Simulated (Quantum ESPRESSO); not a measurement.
# ZnSe (Stilleite): functionals and potentials for phonons, part 5 of 6

Aim: how far do the phonons of ZnSe (Stilleite) hang on the functional and the potentials?

Quantum ESPRESSO 7.5; DFT LDA, scalar-relativistic, plane waves, PseudoDojo norm-conserving pseudopotentials.

So far, highest optical zone-centre mode (no LO-TO term) (cm⁻¹): step 6 (modes with the sum rule) 219; step 11 (PBE PseudoDojo norm-conserving, cell volume +9.0 %) 196; step 17 (PBE D3(BJ) GBRV ultrasoft, cell volume +4.7 %, cutoff 45 Ry) 210.

## Step 21: Linear response at Γ, Wu-Cohen GGA, GBRV ultrasoft

Level of this step: DFT Wu-Cohen GGA, scalar-relativistic, plane waves, GBRV ultrasoft pseudopotentials (Quantum ESPRESSO).

It starts from a fresh copy of the ground state of step 20.

Contents of ph.in:

```
phonons
 &inputph
    prefix='x',
    outdir='./tmp',
    fildyn='g.dyn',
    tr2_ph=1.0d-18,
    epsil=.true.,
 /
0.000000000000 0.000000000000 0.000000000000
```

Started as:

```console
$ OMP_NUM_THREADS=1 mpirun -n 4 ph.x -nk 4 -in ph.in > ph.out
```

The program printed:

```text
[banners, grids, parts of the stress and lines that vanish by symmetry left out]
[banner, memory and clock lines left out]
Program PHONON v.7.5

[...]
Exchange-correlation= WC
                           (   1   4  11   4   0   0   0)
[...]
kinetic-energy cut-off    =      45.0000  Ry
     charge density cut-off    =     270.0000  Ry
     convergence threshold     =      1.0E-18
[...]
Exchange-correlation= WC
                           (   1   4  11   4   0   0   0)
[...]
q = (   0.0000000   0.0000000   0.0000000 )
     25 Sym.Ops. (with q -> -q+G )
     G cutoff =  387.5867  (  22419 G-vectors)     FFT grid: ( 40, 40, 40)
     G cutoff =  258.3911  (  12339 G-vectors)  smooth grid: ( 36, 36, 36)
     number of k points=    29
[...]
Mode symmetry, T_d (-43m)  point group:
[...]
Dielectric constant
[...]
End of electric fields calculation
          Dielectric constant in cartesian axis
[...]
Ey  (        0.00000        2.03722       -0.00000 )
      Ez  (        0.00000       -0.00000        2.03722 )
           atom    2  Se    Mean Z*:       -2.09084
      Ex  (       -2.09084        0.00000        0.00000 )
      Ey  (        0.00000       -2.09084       -0.00000 )
      Ez  (        0.00000       -0.00000       -2.09084 )
          Effective charges Sum: Mean:       -0.05362
[...]
Effective charges (d Force / dE) in cartesian axis with asr applied:
           atom    1  Zn    Mean Z*:        2.06403
[...]
atom    2  Se    Mean Z*:       -2.06403
[...]
q = (    0.000000000   0.000000000   0.000000000 )
[...]
freq (    1) =      -0.073348 [THz] =      -2.446637 [cm-1]
     freq (    2) =      -0.073348 [THz] =      -2.446637 [cm-1]
     freq (    3) =      -0.073348 [THz] =      -2.446637 [cm-1]
     freq (    4) =       6.288555 [THz] =     209.763621 [cm-1]
     freq (    5) =       6.288555 [THz] =     209.763621 [cm-1]
     freq (    6) =       6.288555 [THz] =     209.763621 [cm-1]
[...]
Mode symmetry, T_d (-43m)  point group:
     freq (   1-   3) =         -2.4  [cm-1]   --> T_2  G_15 P_4   I+R
     freq (   4-   6) =        209.8  [cm-1]   --> T_2  G_15 P_4   I+R
```

It took 3.3 min on 4 MPI ranks of Arm Neoverse V1, shared host.

Read from the output:

* miss of the charge sum rule: 0.05362 e
* largest acoustic frequency at the zone centre before the sum rule: -2.45 cm⁻¹
* highest optical zone-centre mode (no LO-TO term): 209.8 cm⁻¹
* lowest optical zone-centre mode: 209.8 cm⁻¹
* mean high-frequency dielectric constant: 8.459
* largest Born charge in size (third of the trace): 2.091 e

Born charge (rows field, columns displacement), before the sum rule (e), principal values of the symmetric part by kind of site:

```csv
atom,atoms with these values,low,middle,high,mean
Zn1,1,2.04,2.04,2.04,2.04
Se2,1,-2.09,-2.09,-2.09,-2.09
```

In full for Zn1:

```
2.04 0.00 0.00
0.00 2.04 0.00
0.00 0.00 2.04
```

The acoustic modes at Γ come out as far as 2.5 cm⁻¹ from zero, where they should vanish, a small numerical error; the Born charges miss their sum rule by 0.054 e, too much: mesh or cutoff is short for the field response.

## Step 22: Modes with the sum rule, Wu-Cohen GGA, GBRV ultrasoft

Contents of dynmat.in:

```
 &input
    fildyn='g.dyn',
    asr='simple',
    fileig='dynmat.eig',
    lperm=.true.,
 /
```

Started as:

```console
$ dynmat.x -in dynmat.in > dynmat.out
```

The program printed:

```text
[banners, grids, parts of the stress and lines that vanish by symmetry left out]
[banner, memory and clock lines left out]
Program DYNMAT v.7.5

     Reading Dynamical Matrix from file g.dyn
     ...Force constants read
     ...epsilon and Z* read
     A direction for q was not specified:TO-LO splitting will be absent

     Polarizability (A^3 units)
     multiply by 0.286826 for Clausius-Mossotti correction
        26.535266   -0.000000   -0.000000
        -0.000000   26.535266   -0.000000
[...]
IR activities are in (D/A)^2/amu units

# mode   [cm-1]    [THz]      IR
    1      0.00    0.0000    0.0000
    2      0.00    0.0000    0.0000
    3      0.00    0.0000    0.0000
    4    209.78    6.2890    2.7479
    5    209.78    6.2890    2.7479
    6    209.78    6.2890    2.7479

Electronic dielectric permittivity tensor (relative, adimensional)
[...]
... with zone-center polar mode contributions
[...]
0.000000   11.438498    0.000000
         0.000000    0.000000   11.438498
```

Elapsed: 0.46 s, on 1 thread.

This step gave:

| Property | Result |
| --- | --- |
| mean static dielectric constant | 11.44 |

Unit eigenvectors of the mass-weighted matrix after the sum rule; no LO-TO term. The modes at Γ (shares of kinetic energy by element, %):

```
mode  frequency (cm⁻¹)  symmetry  Zn %  Se %
   1               0.0  acoustic    45    55
   2               0.0  acoustic    45    55
   3               0.0  acoustic    45    55
   4             209.8        T2    55    45
   5             209.8        T2    55    45
   6             209.8        T2    55    45
```

With Wu-Cohen GGA and GBRV ultrasoft the highest optical mode lies at 210 cm⁻¹, -4.3 % from the first level, in a cell 3.7 % larger.

## Step 23: Check by a frozen phonon, Wu-Cohen GGA, GBRV ultrasoft

The atoms are moved along one mode, by 0.015 Å at most in any Cartesian component, and the restoring forces give its frequency without the response code: a check of the response kernel of this functional.

Contents of frozen.in:

```
 &control
    calculation='scf',
    prefix='x',
    outdir='./tmp',
    pseudo_dir='./pseudo',
    tprnfor=.true.,
 /
 &system
    ibrav=0,
    nat=2,
    ntyp=2,
    ecutwfc=45.0,
    ecutrho=270.0,
    input_dft='wc',
    occupations='fixed',
    nbnd=15,
 /
 &electrons
    conv_thr=1.0d-11,
    mixing_beta=0.7,
    electron_maxstep=100,
 /
ATOMIC_SPECIES
 Zn     65.3800  Zn.upf
 Se     78.9710  Se.upf
CELL_PARAMETERS angstrom
    -2.816881424    0.000000000    2.816881424
     0.000000000    2.816881424    2.816881424
    -2.816881424    2.816881424    0.000000000
ATOMIC_POSITIONS crystal
 Zn    -0.002662519   0.002662519  -0.002662519
 Se     0.252204446   0.247795554   0.252204446
K_POINTS automatic
 8 8 8 0 0 0
```

Started as:

```console
$ OMP_NUM_THREADS=1 mpirun -n 4 pw.x -nk 4 -in frozen.in > frozen.out
```

The program printed:

```text
[banners, grids, parts of the stress and lines that vanish by symmetry left out]
[banner, memory and clock lines left out]
Program PWSCF v.7.5

[...]
Exchange-correlation= WC
                           (   1   4  11   4   0   0   0)
[...]
kinetic-energy cutoff     =      45.0000  Ry
     charge density cutoff     =     270.0000  Ry
     scf convergence threshold =      1.0E-11
[...]
Exchange-correlation= WC
                           (   1   4  11   4   0   0   0)
[...]
4 Sym. Ops. (no inversion) found
[...]
number of k points=    95
[...]
End of self-consistent calculation
[...]
highest occupied, lowest unoccupied level (ev):     6.4815    7.6303
!    total energy              =    -504.92399566 Ry
[...]
convergence has been achieved in  10 iterations
[...]
atom    1 type  1   force =    -0.00616992   -0.00000000    0.00000000
     atom    2 type  2   force =     0.00616992    0.00000000   -0.00000000
     Total force =     0.008726     Total SCF correction =     0.000000

     XML data file, charge density, pseudopotentials, collected wavefunctions
```

Wall time 20 s (4 MPI ranks).

Read from the output:

* gap on the k-mesh: 1.149 eV
* frequency from the forces: 209.7 cm⁻¹
* frequency from linear response: 209.8 cm⁻¹

The forces give 209.7 cm⁻¹ against 209.8 cm⁻¹ from linear response after the sum rule.

## Step 24: Relaxing the cell and atoms, vdW-DF-cx, GBRV ultrasoft

The potential files stay those of the level before; they were made for another functional, which input_dft overrides.

This step: DFT vdW-DF-cx, scalar-relativistic, plane waves, GBRV ultrasoft pseudopotentials (Quantum ESPRESSO 7.5).

Contents of relax.in:

```
 &control
    calculation='vc-relax',
    prefix='x',
    outdir='./tmp',
    pseudo_dir='./pseudo',
    tprnfor=.true.,
    tstress=.true.,
    forc_conv_thr=2.0d-05,
    etot_conv_thr=1.0d-07,
    nstep=40,
 /
 &system
    ibrav=0,
    nat=2,
    ntyp=2,
    ecutwfc=54,
    ecutrho=324.0,
    input_dft='vdw-df-cx',
    occupations='fixed',
    nbnd=15,
 /
 &electrons
    conv_thr=1.0d-11,
    mixing_beta=0.7,
    electron_maxstep=100,
 /
 &ions
 /
 &cell
    press_conv_thr=0.2,
 /
ATOMIC_SPECIES
 Zn     65.3800  Zn.upf
 Se     78.9710  Se.upf
CELL_PARAMETERS angstrom
    -2.783292649    0.000000000    2.783292649
     0.000000000    2.783292649    2.783292649
    -2.783292649    2.783292649    0.000000000
ATOMIC_POSITIONS crystal
 Zn     0.000000000   0.000000000   0.000000000
 Se     0.250000000   0.250000000   0.250000000
K_POINTS automatic
 8 8 8 0 0 0
```

Started as:

```console
$ OMP_NUM_THREADS=1 mpirun -n 4 pw.x -nk 4 -in relax.in > relax.out
```

The program printed:

```text
[banners, grids, parts of the stress and lines that vanish by symmetry left out]
[banner, memory and clock lines left out]
Program PWSCF v.7.5

[...]
Exchange-correlation= VDW-DF-CX
                           (   1   4  27   0   1   0   0)
[...]
kinetic-energy cutoff     =      54.0000  Ry
     charge density cutoff     =     324.0000  Ry
     scf convergence threshold =      1.0E-11
[...]
energy convergence thresh.=      1.0E-07
     force convergence thresh. =      2.0E-05
     press convergence thresh. =      2.0E-01
     Exchange-correlation= VDW-DF-CX
                           (   1   4  27   0   1   0   0)
[...]
24 Sym. Ops. (no inversion) found
[...]
number of k points=    29
[...]
End of self-consistent calculation
[...]
highest occupied, lowest unoccupied level (ev):     6.9918    8.3582
[...]
kinetic-energy cutoff     =      54.0000  Ry
     charge density cutoff     =     324.0000  Ry
     scf convergence threshold =      1.0E-13
[...]
press convergence thresh. =      2.0E-01
     Exchange-correlation= VDW-DF-CX
                           (   1   4  27   0   1   0   0)
[...]
24 Sym. Ops. (no inversion) found
[...]
number of k points=    29
[...]
End of self-consistent calculation
[...]
highest occupied, lowest unoccupied level (ev):     6.4177    7.6157
!    total energy              =    -504.55871831 Ry
[...]
convergence has been achieved in  13 iterations
[...]
atom    1 type  1   force =     0.00000000    0.00000000    0.00000000
     atom    2 type  2   force =     0.00000000   -0.00000000    0.00000000
     Total force =     0.000000     Total SCF correction =     0.000000
[...]
total   stress  (Ry/bohr**3)                   (kbar)     P=        0.65
[...]
XML data file, charge density, pseudopotentials, collected wavefunctions
```

Run time: 74 s. Hardware: 4 MPI ranks.

The steps of the relaxation:

```
step  energy less that of the first step (eV)  largest force (eV/Å)  pressure (GPa)  volume (Å³)
   1                                   0.0000                0.0000            3.00        43.12
   2                                  -0.0100                0.0000            1.84        43.79
   3                                  -0.0157                0.0000            0.65        44.53
   4                                  -0.0165                0.0000            0.03        44.93
   5                                  -0.0165                0.0000            0.00        44.95
   6                                  -0.0165                0.0000            0.00        44.95
   7                                  -0.0184                0.0000            0.07        44.95
```

```
conventional cell, symmetrised  before  after  change
                         a (Å)   5.567  5.644  +1.4 %
                         b (Å)   5.567  5.644  +1.4 %
                         c (Å)   5.567  5.644  +1.4 %
              volume (Å³/atom)   21.56  22.48  +4.2 %
```

Final coordinates:

```xyz
2
Lattice="-2.8221 0.0000 2.8221 0.0000 2.8221 2.8221 -2.8221 2.8221 0.0000" Properties=species:S:1:pos:R:3 pbc="T T T"
Zn    0.0000    0.0000    0.0000
Se   -1.4111    1.4111    1.4111
```

This step gave:

| Property | Result |
| --- | --- |
| volume per atom | 22.48 Å³ |
| pressure | 0.065 GPa |
| gap on the k-mesh | 1.198 eV |

The volume changes by +4.2 % from the cell with which this run began.

## Step 25: Self-consistent run for the response, vdW-DF-cx, GBRV ultrasoft

Contents of scf.in:

```
 &control
    calculation='scf',
    prefix='x',
    outdir='./tmp',
    pseudo_dir='./pseudo',
    tprnfor=.true.,
    tstress=.true.,
 /
 &system
    ibrav=0,
    nat=2,
    ntyp=2,
    ecutwfc=45.0,
    ecutrho=270.0,
    input_dft='vdw-df-cx',
    occupations='fixed',
    nbnd=15,
 /
 &electrons
    conv_thr=1.0d-12,
    mixing_beta=0.7,
    electron_maxstep=100,
 /
ATOMIC_SPECIES
 Zn     65.3800  Zn.upf
 Se     78.9710  Se.upf
CELL_PARAMETERS angstrom
    -2.822137742    0.000000000    2.822137742
     0.000000000    2.822137742    2.822137742
    -2.822137742    2.822137742    0.000000000
ATOMIC_POSITIONS crystal
 Zn     0.000000000   0.000000000   0.000000000
 Se     0.250000000   0.250000000   0.250000000
K_POINTS automatic
 8 8 8 0 0 0
```

Started as:

```console
$ OMP_NUM_THREADS=1 mpirun -n 4 pw.x -nk 4 -in scf.in > scf.out
```

The program printed:

```text
[banners, grids, parts of the stress and lines that vanish by symmetry left out]
[banner, memory and clock lines left out]
Program PWSCF v.7.5

[...]
Exchange-correlation= VDW-DF-CX
                           (   1   4  27   0   1   0   0)
[...]
kinetic-energy cutoff     =      45.0000  Ry
     charge density cutoff     =     270.0000  Ry
     scf convergence threshold =      1.0E-12
[...]
Exchange-correlation= VDW-DF-CX
                           (   1   4  27   0   1   0   0)
[...]
24 Sym. Ops. (no inversion) found
[...]
number of k points=    29
[...]
End of self-consistent calculation
[...]
highest occupied, lowest unoccupied level (ev):     6.4184    7.6155
!    total energy              =    -504.55702966 Ry
[...]
convergence has been achieved in  12 iterations
[...]
atom    1 type  1   force =     0.00000000   -0.00000000   -0.00000000
     atom    2 type  2   force =    -0.00000000    0.00000000    0.00000000
     Total force =     0.000000     Total SCF correction =     0.000000
[...]
total   stress  (Ry/bohr**3)                   (kbar)     P=       -1.37
[...]
XML data file, charge density, pseudopotentials, collected wavefunctions
```

Wall time 26 s (4 MPI ranks).

Numbers from this step:

| Property | Result |
| --- | --- |
| pressure | -0.137 GPa |
| gap on the k-mesh | 1.197 eV |

## Step 26: Linear response at Γ, vdW-DF-cx, GBRV ultrasoft

It starts from a fresh copy of the ground state of step 25.

ph.in is that of step 21.

Started as:

```console
$ OMP_NUM_THREADS=1 mpirun -n 4 ph.x -nk 4 -in ph.in > ph.out
```

The program printed:

```text
[banners, grids, parts of the stress and lines that vanish by symmetry left out]
[banner, memory and clock lines left out]
Program PHONON v.7.5

[...]
Exchange-correlation= VDW-DF-CX
                           (   1   4  27   0   1   0   0)
[...]
kinetic-energy cut-off    =      45.0000  Ry
     charge density cut-off    =     270.0000  Ry
     convergence threshold     =      1.0E-18
[...]
Exchange-correlation= VDW-DF-CX
                           (   1   4  27   0   1   0   0)
[...]
q = (   0.0000000   0.0000000   0.0000000 )
     25 Sym.Ops. (with q -> -q+G )
     G cutoff =  389.0345  (  22659 G-vectors)     FFT grid: ( 40, 40, 40)
     G cutoff =  259.3564  (  12339 G-vectors)  smooth grid: ( 36, 36, 36)
     number of k points=    29
[...]
Mode symmetry, T_d (-43m)  point group:
[...]
Dielectric constant
[...]
End of electric fields calculation
          Dielectric constant in cartesian axis
[...]
Ey  (        0.00000        2.06402       -0.00000 )
      Ez  (        0.00000       -0.00000        2.06402 )
           atom    2  Se    Mean Z*:       -2.11534
      Ex  (       -2.11534        0.00000       -0.00000 )
      Ey  (       -0.00000       -2.11534        0.00000 )
      Ez  (       -0.00000        0.00000       -2.11534 )
          Effective charges Sum: Mean:       -0.05132
[...]
Effective charges (d Force / dE) in cartesian axis with asr applied:
           atom    1  Zn    Mean Z*:        2.08968
[...]
atom    2  Se    Mean Z*:       -2.08968
[...]
q = (    0.000000000   0.000000000   0.000000000 )
[...]
freq (    1) =       0.964586 [THz] =      32.175141 [cm-1]
     freq (    2) =       0.964586 [THz] =      32.175141 [cm-1]
     freq (    3) =       0.964586 [THz] =      32.175141 [cm-1]
     freq (    4) =       6.305252 [THz] =     210.320563 [cm-1]
     freq (    5) =       6.305252 [THz] =     210.320563 [cm-1]
     freq (    6) =       6.305252 [THz] =     210.320563 [cm-1]
[...]
Mode symmetry, T_d (-43m)  point group:
     freq (   1-   3) =         32.2  [cm-1]   --> T_2  G_15 P_4   I+R
     freq (   4-   6) =        210.3  [cm-1]   --> T_2  G_15 P_4   I+R
```

It took 4.4 min on 4 MPI ranks; 18 min of CPU time.

Numbers from this step:

```
miss of the charge sum rule                                       : 0.05132 e
largest acoustic frequency at the zone centre before the sum rule : 32.18 cm⁻¹
highest optical zone-centre mode (no LO-TO term)                  : 210.3 cm⁻¹
lowest optical zone-centre mode                                   : 210.3 cm⁻¹
mean high-frequency dielectric constant                           : 8.348
largest Born charge in size (third of the trace)                  : 2.115 e
```

Born charge (rows field, columns displacement), before the sum rule (e), principal values of the symmetric part by kind of site:

```
atom  atoms with these values    low  middle   high   mean
 Zn1                        1   2.06    2.06   2.06   2.06
 Se2                        1  -2.12   -2.12  -2.12  -2.12
```

In full for Se2:

```
-2.12  0.00  0.00
 0.00 -2.12  0.00
 0.00  0.00 -2.12
```

The acoustic modes at Γ come out as far as 32.2 cm⁻¹ from zero, where they should vanish, a sizeable error of basis and grid or of the response kernel of this functional; the Born charges miss their sum rule by 0.051 e, too much: mesh or cutoff is short for the field response.

## Step 27: Modes with the sum rule, vdW-DF-cx, GBRV ultrasoft

dynmat.in is that of step 22.

Started as:

```console
$ dynmat.x -in dynmat.in > dynmat.out
```

The program printed:

```text
[banners, grids, parts of the stress and lines that vanish by symmetry left out]
[banner, memory and clock lines left out]
Program DYNMAT v.7.5

     Reading Dynamical Matrix from file g.dyn
     ...Force constants read
     ...epsilon and Z* read
     A direction for q was not specified:TO-LO splitting will be absent

     Polarizability (A^3 units)
     multiply by 0.289916 for Clausius-Mossotti correction
        26.285396    0.000000    0.000000
        -0.000000   26.285396    0.000000
[...]
IR activities are in (D/A)^2/amu units

# mode   [cm-1]    [THz]      IR
    1     -0.00   -0.0000    0.0000
    2      0.00    0.0000    0.0000
    3      0.00    0.0000    0.0000
    4    207.83    6.2307    2.8167
    5    207.83    6.2307    2.8167
    6    207.83    6.2307    2.8167

Electronic dielectric permittivity tensor (relative, adimensional)
[...]
... with zone-center polar mode contributions
[...]
0.000000   11.441678    0.000000
        -0.000000    0.000000   11.441678
```

Elapsed: 0.46 s, on 1 thread.

This step gave:

```yaml
highest_optical_zone_centre_mode_no_lo_to_term: 207.8 cm⁻¹
lowest_optical_zone_centre_mode: 207.8 cm⁻¹
```

Unit eigenvectors of the mass-weighted matrix after the sum rule; no LO-TO term. Modes at Γ, with each element's share of the kinetic energy:

```
mode  frequency (cm⁻¹)  symmetry  Zn %  Se %
   1               0.0  acoustic    45    55
   2               0.0  acoustic    45    55
   3               0.0  acoustic    45    55
   4             207.8        T2    55    45
   5             207.8        T2    55    45
   6             207.8        T2    55    45
```

With vdW-DF-cx and GBRV ultrasoft the highest optical mode lies at 208 cm⁻¹, -5.2 % from the first level, in a cell 4.2 % larger.

(Part 5 of 6 ends here.)

[Host names and launcher messages were left out of these logs when they were recorded.]

[Logs are printed without paths, hosts, clocks, repeated set-up lines and the standing remarks that a program may print on its own settings, such as how far it seeks lower states.]

[Hosts, paths, dates, database ids (printed as entryN), source tags and the programs' standing remarks are cut or masked in the printed files.]
